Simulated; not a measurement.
**Which way do the moments of EuFe2As2 point?**

Aim: the direction that the moments of EuFe2As2 prefer, and how far the answer is converged.

Calculated with an electronic-structure code; PBEsol with U = 6 eV on Eu f; plane-wave spin-polarised DFT, collinear, default PAW files, self-consistent single point.

**1. Starting point**

It takes space group I4/mmm (No. 139, tetragonal). Conventional cell: a = 3.906 Å, b = 3.906 Å, c = 12.125 Å, α = 90.00°, β = 90.00°, γ = 90.00°. Nearest to Eu lie 8 As at 3.23 Å and 8 Fe at 3.61 Å. Nearest to Fe lie 4 As at 2.38 Å and 4 Fe at 2.76 Å and 4 Eu at 3.61 Å. Nearest to As lie 4 Fe at 2.38 Å and 4 Eu at 3.23 Å. Farther neighbours are not listed.

**2. Self-consistent state**

The anisotropy is taken about the ferrimagnetic state from the start «ferri ++−», the lowest with moments of 1 typed order that finished (5 did not); other orders were not tried. Wavevectors q are in fractions of the reciprocal vectors of the smallest cell of the crystal, not of the conventional one.

File input.yaml:

```yaml
crystal:
  lattice:
    - [-1.9531, 1.9531, 6.06235]
    - [1.9531, -1.9531, 6.06235]
    - [1.9531, 1.9531, -6.06235]
  atoms:
    - { symbol: Eu, position: [0.0, 0.0, 0.0], spin: 7.0 }
    - { symbol: Fe, position: [0.25, 0.75, 0.5], spin: 2.8 }
    - { symbol: Fe, position: [0.75, 0.25, 0.5], spin: -2.8 }
    - { symbol: As, position: [0.3625, 0.3625, 0.0] }
    - { symbol: As, position: [0.6375, 0.6375, 0.0] }
magnetization:
  spin_polarized: true
kpoints:
  mp_grid: { grid: [16, 16, 16] }
hamiltonian:
  xc: pbesol
  hubbard:
    sites: [{ species: Eu, l: f, u_eff: 6.0 }]
    projectors: ortho-atomic
scf:
  occupations: { method: fermi_dirac, width: 0.05 }
checkpoint:
  write: ground.run
  compress: false
  write_wavefunctions: false
  write_every: 100000
```

Run with:

```bash
dft run input.yaml --threads 4 --pin off --max-ram 8192MiB --backend cpu --events-out ev --progress --plain --runs-dir out
```

Numbers of over 12 decimals in the logs are rounded to 6 here.

Output:

```text
basis.fft_grid_basis auto: the FFT boxes are laid along the combinations [[1, 0, 1], [0, 1, 1], [0, 0, 1]] of the cell's own vectors, 3.906, 3.906 and 6.662 Å long. The dense box has 27×27×45 points. Along the cell's own vectors, as sized, it would have 45×45×45, 2.78 times as many. Of the 8 symmetry operations that the crystal satisfies within crystal.symmetry.tolerance (time reversal apart; of a slab, those that ke [...]
Engine: dft, aarch64-unknown-linux-gnu
Pseudopotentials: kind: paw
Pseudopotential: Eu, paw, valence charge 17, recommended cutoff 420 eV (normal), Eu.paw
Pseudopotential: Fe, paw, valence charge 16, recommended cutoff 420 eV (normal), Fe.paw
Pseudopotential: As, paw, valence charge 15, recommended cutoff 420 eV (normal), As.paw
Functional definition: PBEsol
  exchange = pbesol_x
  correlation = pbesol_c
Crystal: 5 atoms, lattice volume = 92.502 Å³
Basis set: ecut = 420 eV, 1849 PW (Γ), FFT grids on a1+a3, a2+a3, a3
Bands: 55, of which v1, the nominal top of the filled ones, is band 40 counted from 1 (39 counted from 0)
Symmetry: 8 space group operations
Space group: I-4m2 (ITA 119), of the structure as read, at distance tolerance 4.5e-5 Å
Magnetic group: BNS 119.315 (UNI 975), of the structure as read, at distance tolerance 4.5e-5 Å
k-points: 349 of 4096 (time reversal used)
Non-local potential: Eu, projectors of the file, l = 0: 3, l = 1: 2, l = 2: 2, l = 3: 3
Non-local potential: Fe, projectors of the file, l = 0: 3, l = 1: 2, l = 2: 3, l = 3: 1
Non-local potential: As, projectors of the file, l = 0: 2, l = 1: 2, l = 2: 3, l = 3: 1
PAW form: soft (Blöchl's): semilocal exchange-correlation on the pseudo side does not see the compensation charge
PAW frozen core: Eu, regenerated for the run's functional, and the local potential with it (the file was generated under x = pbe(κ = 0.804, μ = 0.219515), c = pbe(β = 0.066725))
PAW frozen core: Fe, regenerated for the run's functional, and the local potential with it (the file was generated under x = pbe(κ = 0.804, μ = 0.219515), c = pbe(β = 0.066725))
PAW frozen core: As, regenerated for the run's functional, and the local potential with it (the file was generated under x = pbe(κ = 0.804, μ = 0.219515), c = pbe(β = 0.066725))
PAW one-centre angular grid: Eu, 590 points (default); XC on 64 Gauss nodes
PAW one-centre angular grid: Fe, 590 points (default); XC on 64 Gauss nodes
PAW one-centre angular grid: As, 590 points (default); XC on 64 Gauss nodes
Initial density: superposition of atomic densities (chi_scale 0.1, normalization cell)
Starting moments: Σ|m| = 5.6 μB on 2 of 5 sites
Initial wavefunctions: pseudopotential atomic-orbital guess
Functional: x = pbesol(κ = 0.804, μ = 0.123457), c = pbesol(β = 0.046)
SCF iter   1: F=—  HF=-27190.091507 eV  |F-HF|=—  |Δ(HF+E_count)|=         —  Δρ=7.08e-2 (↑7.08e-2 ↓6.44e-2)  dr2=1.16e1  dr2_m=2.55e0  M=6.837 μB ∫|m|=10.523 μB  β_m=0.30  ethr=3.10e-3  ⟨swp⟩=5.2  Hψ=127648  notcnv=0  defer=1309
preconditioner: auto → Kerker (q_TF=auto, 2.657 Å⁻¹)  [metal: Δε(μ)=0.002 eV  Ē_g=10.657 eV  σ=0.050 eV  W_gap=0.01  n_scr=32 (ndim 8)  ℏωp=24.7 eV  f_vac=0.000  D(μ)=2.72/eV (n_scr^D=24)]
spin=Collinear: Kerker preconditioning applied to the charge; magnetization (m = ρ↑ − ρ↓) channel mixes plain (no charge-response kernel on spin).
SCF iter   2: F=—  HF=-27189.688271 eV  |F-HF|=—  |Δ(HF+E_count)|=   4.03e-1  Δρ=4.33e-2 (↑4.33e-2 ↓3.96e-2)  dr2=2.22e0  dr2_m=8.03e-1  M=6.902 μB ∫|m|=11.129 μB  β_m=0.35  ethr=3.10e-3  ⟨swp⟩=2.5  Hψ=69038  notcnv=0
SCF iter   3: F=—  HF=-27190.179098 eV  |F-HF|=—  |Δ(HF+E_count)|=   4.91e-1  Δρ=3.73e-2 (↑3.73e-2 ↓2.22e-2)  dr2=2.20e0  dr2_m=5.79e-1  M=7.068 μB ∫|m|=10.883 μB  β_m=0.43  ethr=2.81e-3  ⟨swp⟩=2.6  Hψ=62041  notcnv=0
[...]
Starting moments: Σ|m| = 5.6 μB on 2 of 5 sites; this step starts from the density that it was given
[...]
iteration 1: the SCF starts in the orbital order of the open f shells that the search before it chose, by its bands or by converging an SCF in each of two, with that order's moments; no other order was found more than 0.2 meV higher (one found slightly lower counts as degenerate)
preconditioner: auto → Kerker (q_TF=auto, 2.657 Å⁻¹)  [metal: Δε(μ)=0.001 eV  Ē_g=10.318 eV  σ=0.050 eV  W_gap=0.01  n_scr=32 (ndim 8)  ℏωp=24.7 eV  f_vac=0.000  D(μ)=5.14/eV (n_scr^D=50)]
spin=Collinear: Kerker preconditioning applied to the charge; magnetization (m = ρ↑ − ρ↓) channel mixes plain (no charge-response kernel on spin).
[...]
SCF iter   6: F=—  HF=-27190.665041 eV  |F-HF|=—  |Δ(HF+E_count)|=   4.63e-5  Δρ=2.83e-4 (↑2.76e-4 ↓2.83e-4)  dr2=2.32e-4  dr2_m=1.32e-5  M=7.069 μB ∫|m|=10.636 μB  β_m=0.55  ethr=4.02e-7  ⟨swp⟩=2.0  Hψ=62611  notcnv=0  defer=3512
SCF iter   7: F=—  HF=-27190.665049 eV  |F-HF|=—  |Δ(HF+E_count)|=   7.81e-6  Δρ=4.65e-4 (↑2.88e-4 ↓4.65e-4)  dr2=4.43e-4  dr2_m=3.34e-5  M=7.072 μB ∫|m|=10.638 μB  β_m=0.78  ethr=2.93e-7  ⟨swp⟩=1.0  Hψ=38398  notcnv=0  defer=3485
SCF iter   8: F=—  HF=-27190.665037 eV  |F-HF|=—  |Δ(HF+E_count)|=   1.22e-5  Δρ=8.54e-5 (↑8.54e-5 ↓2.51e-5)  dr2=1.25e-5  dr2_m=1.08e-6  M=7.068 μB ∫|m|=10.639 μB  β_m=0.77  ethr=2.93e-7  ⟨swp⟩=1.1  Hψ=38425  notcnv=0  defer=3561
SCF iter   9: F=—  HF=-27190.665038 eV  |F-HF|=—  |Δ(HF+E_count)|=   9.99e-7  Δρ=1.18e-4 (↑1.18e-4 ↓7.07e-5)  dr2=3.55e-5  dr2_m=7.87e-7  M=7.068 μB ∫|m|=10.640 μB  β_m=0.77  ethr=1.58e-8  ⟨swp⟩=2.9  Hψ=66617  notcnv=0  defer=3483
SCF iter  10: F=—  HF=-27190.665039 eV  |F-HF|=—  |Δ(HF+E_count)|=   1.09e-6  Δρ=1.46e-4 (↑1.11e-4 ↓1.46e-4)  dr2=5.62e-5  dr2_m=3.62e-6  M=7.073 μB ∫|m|=10.643 μB  β_m=0.82  ethr=1.58e-8  ⟨swp⟩=2.0  Hψ=42052  notcnv=0  defer=3524
SCF iter  11: F=—  HF=-27190.665039 eV  |F-HF|=—  |Δ(HF+E_count)|=   8.77e-7  Δρ=1.70e-4 (↑1.27e-4 ↓1.70e-4)  dr2=7.96e-5  dr2_m=3.86e-6  M=7.074 μB ∫|m|=10.643 μB  β_m=0.91  ethr=1.58e-8  ⟨swp⟩=1.0  Hψ=38393  notcnv=0  defer=3503
SCF iter  12: F=—  HF=-27190.665038 eV  |F-HF|=—  |Δ(HF+E_count)|=   1.83e-6  Δρ=6.01e-5 (↑6.01e-5 ↓2.96e-5)  dr2=8.31e-6  dr2_m=2.19e-7  M=7.072 μB ∫|m|=10.644 μB  β_m=0.65  ethr=1.58e-8  ⟨swp⟩=1.6  Hψ=39126  notcnv=0  defer=3520
SCF iter  13: F=—  HF=-27190.665037 eV  |F-HF|=—  |Δ(HF+E_count)|=   4.06e-7  Δρ=3.14e-5 (↑1.85e-5 ↓3.14e-5)  dr2=2.33e-6  dr2_m=1.29e-7  M=7.073 μB ∫|m|=10.643 μB  β_m=0.78  ethr=1.05e-8  ⟨swp⟩=1.1  Hψ=38454  notcnv=0  defer=3514
SCF iter  14: F=—  HF=-27190.665037 eV  |F-HF|=—  |Δ(HF+E_count)|=   7.53e-8  Δρ=9.50e-6 (↑3.11e-6 ↓9.50e-6)  dr2=1.87e-7  dr2_m=1.09e-8  M=7.073 μB ∫|m|=10.643 μB  β_m=0.68  ethr=2.94e-9  ⟨swp⟩=1.2  Hψ=38967  notcnv=0  defer=3512
SCF iter  15: F=-27190.665037 eV  HF=-27190.665037 eV  |F-HF|=1.99e-8  |Δ(HF+E_count)|=   1.42e-8  Δρ=2.54e-6 (↑2.54e-6 ↓1.84e-6)  dr2=2.01e-8  dr2_m=3.27e-10  M=7.072 μB ∫|m|=10.643 μB  ethr=1.27e-10  ⟨swp⟩=2.3  Hψ=98378  notcnv=0
SCF 1 converged in 15 iterations: F = -27190.665037 eV  dr2 = 2.01e-8
[...]
SCF converged after 26 iterations (11 of them in the search for the orbital order of the open f shells)
Magnetization: 7.0724 μB (43.0362 up, 35.9638 down)
Absolute magnetization: 10.6454 μB (∫|ρ↑−ρ↓|, with the PAW one-centre terms)
Spin contamination: 1.2760 ħ² per cell (⟨S²⟩ above its minimum at these occupations)
Per-site moments (μB) at R_I (Å): [(6.931453, 1.330821), (1.580931, 0.982683), (-1.590552, 0.982683), (-0.016570, 0.982683), (-0.016570, 0.982683)]
Free energy (F): -27190.665037 eV
Harris-Foulkes:  -27190.665037 eV  (|F-HF|=1.99e-8)
Internal energy: -27190.621791 eV  (E = F + TS)
E sigma→0 (E₀):  -27190.643414 eV
Entropy (-TS):   -0.043246 eV (-8.649 meV/atom)
Fermi energy:    13.714607 eV
--- Per-component energies (eV) ---
  E_band       = -909.253151
  E_kinetic    = 1262.873652
  E_local      = -10821.624182  (includes V_loc(G=0)·N_el)
  E_nonlocal   = -409.515462
  E_hartree    = 5055.412518
  E_xc         = -567.328894
  E_vxc        = -663.631161  (∫ρ·V_xc dr)
  E_hubbard    = 0.200762  (on-site DFT+U / exact-exchange correction)
  E_vhub       = -20.462394  (the Hubbard potential's part of the band-sum identity)
  E_paw        = -12550.547652  (= ΣΔE_a)
  E_vpaw       = -367.723274  (= ΣTr[D̂ρ^β])
  E_aug_tail   = 0.001596  (compensation charges beyond the density's cutoff)
  E_ewald      = -9162.972219
  E_core_change = 2.878092  (= ΣΔE_core)
  E_smearing   = -0.043246  (= −TS)
  E_closure    = 0.000000  (closes the sum)
  Σ components = -27190.665037   (vs F -27190.665037, Δ=0.00e0)
Occupation matrices written to <dir>
```

The job ended after 4.5 min (4 threads of Arm Neoverse V2, shared host; peak memory 3.3 GiB; 17 min of CPU time).

Reading the cycles: dr2 is the Hartree energy of the density residual (eV), the measure of convergence; HF is the Harris–Foulkes estimate of the energy, which meets the free energy F at convergence.

Site moment by atom:

```
atom  site moment (μB)
 Eu1              6.93
 Fe2              1.58
 Fe3             -1.59
 As4             -0.02
 As5             -0.02
```

**3. Anisotropy on a 12×12×12 mesh**

Without spin–orbit coupling the computed energy does not depend on the moments' direction. This run adds it in second variation and turns the moments along several directions.

input.yaml, the sections that differ from step 2:

```yaml
crystal:
  lattice:
    - [-1.9531, 1.9531, 6.06235]
    - [1.9531, -1.9531, 6.06235]
    - [1.9531, 1.9531, -6.06235]
  atoms:
    - { symbol: Eu, position: [0.0, 0.0, 0.0], spin: 6.9 }
    - { symbol: Fe, position: [0.25, 0.75, 0.5], spin: 1.6 }
    - { symbol: Fe, position: [0.75, 0.25, 0.5], spin: -1.6 }
    - { symbol: As, position: [0.3625, 0.3625, 0.0] }
    - { symbol: As, position: [0.6375, 0.6375, 0.0] }
scf:
  occupations: { method: fermi_dirac, width: 0.05 }
  lower_state_search: "off"
output:
  eigenstates:
    nscf_kmesh: { grid: [12, 12, 12] }
    top_band: c120
    magnetocrystalline_anisotropy: {}
checkpoint:
  read: ground.run
# magnetization, kpoints, hamiltonian: as in step 2
```

Output:

```text
Warning: checkpoint.read: spin seed differs: saved …, current …; the loaded state replaces the seed-built initial guess (but the starting_ns of a DFT+U solve that opens without the state's occupation matrices), so the run may converge into the producing seed's basin, or, where the symmetry group that follows from this deck's starting moments and starting_ns does not hold the saved magnetisation, lose that magnetisation at its first build. Where atoms have moved since the state was saved, this difference can also decide whether moments are moved with them. A self-consistent run of this deck without the state starts from its starting moments and, under a DFT+U term, its starting_ns
[...]
Crystal: 5 atoms, lattice volume = 92.502 Å³
Basis set: ecut = 420 eV, 1849 PW (Γ), FFT grids on a1+a3, a2+a3, a3
Bands: 54, of which v1, the nominal top of the filled ones, is band 40 counted from 1 (39 counted from 0)
Symmetry: 8 space group operations
[...]
k-points: 349 of 4096 (time reversal used)
[...]
Stability of the state it starts from, as read at its close in the collinear treatment: not read negative (Ritz values of 1 − χ₀K, real part plus size of imaginary part, from 0.21 to 0.24, by its mixing steps under the symmetry group of the SCF that read it); its run was given moments
[...]
SCF iter   1: F=—  HF=-27190.665037 eV  |F-HF|=—  |Δ(HF+E_count)|=         —  Δρ=3.08e-6 (↑3.08e-6 ↓1.36e-6)  dr2=1.97e-8  dr2_m=1.10e-9  M=7.072 μB ∫|m|=10.643 μB  β_m=0.30  ethr=1.22e-7  ⟨swp⟩=3.6  Hψ=247594  notcnv=0
eigensolver tolerance schedule: the retry pair's looser diagonalisation over-reported the residual by 4895.66 of it (diagonalisation noise at 0.24 of the residual, at the tolerance the schedule requests for it); recorded, not acted on — ethr = c·dr2/N_el stays at c = 1.0e-1
[...]
SCF iter   2: F=—  HF=-27190.665037 eV  |F-HF|=—  |Δ(HF+E_count)|=   2.52e-7  Δρ=8.63e-6 (↑8.01e-6 ↓8.63e-6)  dr2=2.33e-7  dr2_m=1.23e-8  M=7.073 μB ∫|m|=10.643 μB  β_m=0.30  ethr=2.49e-11  ⟨swp⟩=8.4  Hψ=160512  notcnv=0
SCF iter   3: F=-27190.665037 eV  HF=-27190.665037 eV  |F-HF|=1.31e-9  |Δ(HF+E_count)|=   6.24e-9  Δρ=6.87e-7 (↑6.87e-7 ↓6.78e-7)  dr2=1.87e-9  dr2_m=1.94e-10  M=7.072 μB ∫|m|=10.643 μB  ethr=2.49e-11  ⟨swp⟩=1.4  Hψ=84944  notcnv=0
SCF 1 converged in 3 iterations: F = -27190.665037 eV  dr2 = 1.87e-9
[...]
NSCF: frozen V_eff on 163 k-points
Magnetocrystalline anisotropy: 0 of 163 k-points coupled
Magnetocrystalline anisotropy: 42 of 163 k-points coupled
[...]
Magnetocrystalline anisotropy: 163 of 163 k-points coupled
SCF converged after 3 iterations
Magnetization: 7.0725 μB (43.0362 up, 35.9638 down)
Absolute magnetization: 10.6454 μB (∫|ρ↑−ρ↓|, with the PAW one-centre terms)
[...]
Per-site moments (μB) at R_I (Å): [(6.931454, 1.330821), (1.580948, 0.982683), (-1.590539, 0.982683), (-0.016571, 0.982683), (-0.016571, 0.982683)]
Free energy (F): -27190.665037 eV
[...]
Internal energy: -27190.621791 eV  (E = F + TS)
E sigma→0 (E₀):  -27190.643414 eV
Entropy (-TS):   -0.043246 eV (-8.649 meV/atom)
Fermi energy:    13.714604 eV
[...]
--- Band table (eV; the first three rows and the last of 698) ---
  k-point 0 ↑: bands = [... 36 lower, 11.8332, 11.8332, 12.1744, 13.3869, 13.5041, 13.5041, 13.5681, 13.7683, ... 10 higher]
  k-point 1 ↑: bands = [... 36 lower, 11.8167, 11.8287, 12.1962, 13.3121, 13.3263, 13.5032, 13.5943, 13.8182, ... 10 higher]
  k-point 2 ↑: bands = [... 36 lower, 11.7922, 11.8565, 12.2359, 13.0225, 13.2099, 13.4474, 13.5236, 13.8777, ... 10 higher]
  k-point 348 ↓: bands = [... 36 lower, 13.8793, 14.4106, 15.2581, 16.0894, 16.0894, 17.1086, 18.7153, 18.9651, ... 10 higher]
Occupation matrices written to <dir>
```

It took 5.4 min on 4 threads; peak memory 3.2 GiB; 21 min of CPU time.

Read from the output:

```yaml
free_energy: -27190.6650 eV
magnetization: 7.072 μB
symmetry_operations: 8
final_state: ferrimagnetic
electrons_in_the_hubbard_shells: 6.955 electrons
kernel_scale: 1.006
goldstone_residual: 0.007977
uniaxial_constants_k1_k2: -0.6608, 0.003987 meV
k1_k2_by_tetrahedra: -0.7176, -0.02545 meV
```

Force theorem, second variation; meV a cell from the first direction. Anisotropy, by row:

```
      x       y       z  energy (meV)  energy tetrahedra (meV)  beyond first order (meV)  spread (meV)  spread tetrahedra (meV)  on atom Eu1 (meV)  on atom Fe2 (meV)  on atom Fe3 (meV)  on atom As4 (meV)  on atom As5 (meV)
      0       0       1             0                        0                     0.188             0                        0                  0                  0                  0                  0                  0
-0.7071  0.7071       0       -0.6584                  -0.7429                    0.1485        0.5206                   0.5504             0.1321            -0.3978            -0.3822          -0.008302          -0.008302
     -1       0       0       -0.6553                  -0.7433                    0.1472        0.5202                   0.5525             0.1349            -0.3967            -0.3806           -0.02152           0.004618
   -0.5     0.5  0.7071       -0.3298                  -0.3651                    0.1229        0.3678                   0.3932            0.06397            -0.1989            -0.1902          -0.003943          -0.003943
```

Energies count from the first direction. The columns «spread» are the scatter between sub-meshes. A cell here is the cell of the run, with 5 atoms. «Beyond first order» is the run's estimate of what its approximation leaves out. The last columns give the parts found on single atoms, which need not add up to the whole.

The directions spread over 0.658 meV a cell, the easiest of those tried, (-0.71, 0.71, 0.00), lying 90° from the conventional c axis. The largest of the run's measures of uncertainty (scatter between sub-meshes where computed, gap between the sums, terms beyond first order) is 0.552 meV.

**4. Anisotropy on a 20×20×20 mesh**

Differences of this size are sensitive to the sampling, so the pass is repeated on another mesh.

Changes to input.yaml since step 3:

```diff
@@ -25,3 +25,3 @@
   eigenstates:
-    nscf_kmesh: { grid: [12, 12, 12] }
+    nscf_kmesh: { grid: [20, 20, 20] }
     top_band: c120
```

Output:

```text
[...]
Crystal: 5 atoms, lattice volume = 92.502 Å³
Basis set: ecut = 420 eV, 1849 PW (Γ), FFT grids on a1+a3, a2+a3, a3
Bands: 54, of which v1, the nominal top of the filled ones, is band 40 counted from 1 (39 counted from 0)
Symmetry: 8 space group operations
[...]
k-points: 349 of 4096 (time reversal used)
[...]
SCF iter   3: F=-27190.665037 eV  HF=-27190.665037 eV  |F-HF|=1.31e-9  |Δ(HF+E_count)|=   6.24e-9  Δρ=6.87e-7 (↑6.87e-7 ↓6.78e-7)  dr2=1.87e-9  dr2_m=1.94e-10  M=7.072 μB ∫|m|=10.643 μB  ethr=2.49e-11  ⟨swp⟩=1.4  Hψ=84944  notcnv=0
SCF 1 converged in 3 iterations: F = -27190.665037 eV  dr2 = 1.87e-9
[...]
Magnetocrystalline anisotropy: 0 of 641 k-points coupled
Magnetocrystalline anisotropy: 42 of 641 k-points coupled
[...]
Magnetocrystalline anisotropy: 641 of 641 k-points coupled
SCF converged after 3 iterations
Magnetization: 7.0725 μB (43.0362 up, 35.9638 down)
Absolute magnetization: 10.6454 μB (∫|ρ↑−ρ↓|, with the PAW one-centre terms)
[...]
Per-site moments (μB) at R_I (Å): [(6.931454, 1.330821), (1.580948, 0.982683), (-1.590539, 0.982683), (-0.016571, 0.982683), (-0.016571, 0.982683)]
Free energy (F): -27190.665037 eV
[...]
Internal energy: -27190.621791 eV  (E = F + TS)
E sigma→0 (E₀):  -27190.643414 eV
Entropy (-TS):   -0.043246 eV (-8.649 meV/atom)
Fermi energy:    13.714604 eV
[...]
--- Band table (eV; the first three rows and the last of 698) ---
  k-point 0 ↑: bands = [... 36 lower, 11.8332, 11.8332, 12.1744, 13.3869, 13.5041, 13.5041, 13.5681, 13.7683, ... 10 higher]
  k-point 1 ↑: bands = [... 36 lower, 11.8167, 11.8287, 12.1962, 13.3121, 13.3263, 13.5032, 13.5943, 13.8182, ... 10 higher]
  k-point 2 ↑: bands = [... 36 lower, 11.7922, 11.8565, 12.2359, 13.0225, 13.2099, 13.4474, 13.5236, 13.8777, ... 10 higher]
  k-point 348 ↓: bands = [... 36 lower, 13.8793, 14.4106, 15.2581, 16.0894, 16.0894, 17.1086, 18.7153, 18.9651, ... 10 higher]
Occupation matrices written to <dir>
```

Elapsed: 16 min, on 4 threads; peak memory 5.1 GiB.

Read from the output:

```
free energy                     : -27190.6650 eV
magnetization                   : 7.072 μB
symmetry operations             : 8
final state                     : ferrimagnetic
electrons in the Hubbard shells : 6.955 electrons
kernel scale                    : 1.006
Goldstone residual              : 0.007984
uniaxial constants K1, K2       : -0.6548, 0.003568 meV
K1, K2 by tetrahedra            : -0.6954, -0.008721 meV
```

[end of part 1 of 2]

[Logs and program files are shortened in this print: banners, set-up blocks, solver, clock and traceback lines can be left out without a mark of their own.]

[Logs are printed without paths, hosts, clocks, repeated set-up lines and the standing remarks that a program may print on its own settings, such as how far it seeks lower states.]

[Hosts, paths, dates, database ids (printed as entryN), source tags and the programs' standing remarks are cut or masked in the printed files.]

[Where a cell is said to come from a database of computed structures, the database is the Materials Project.]
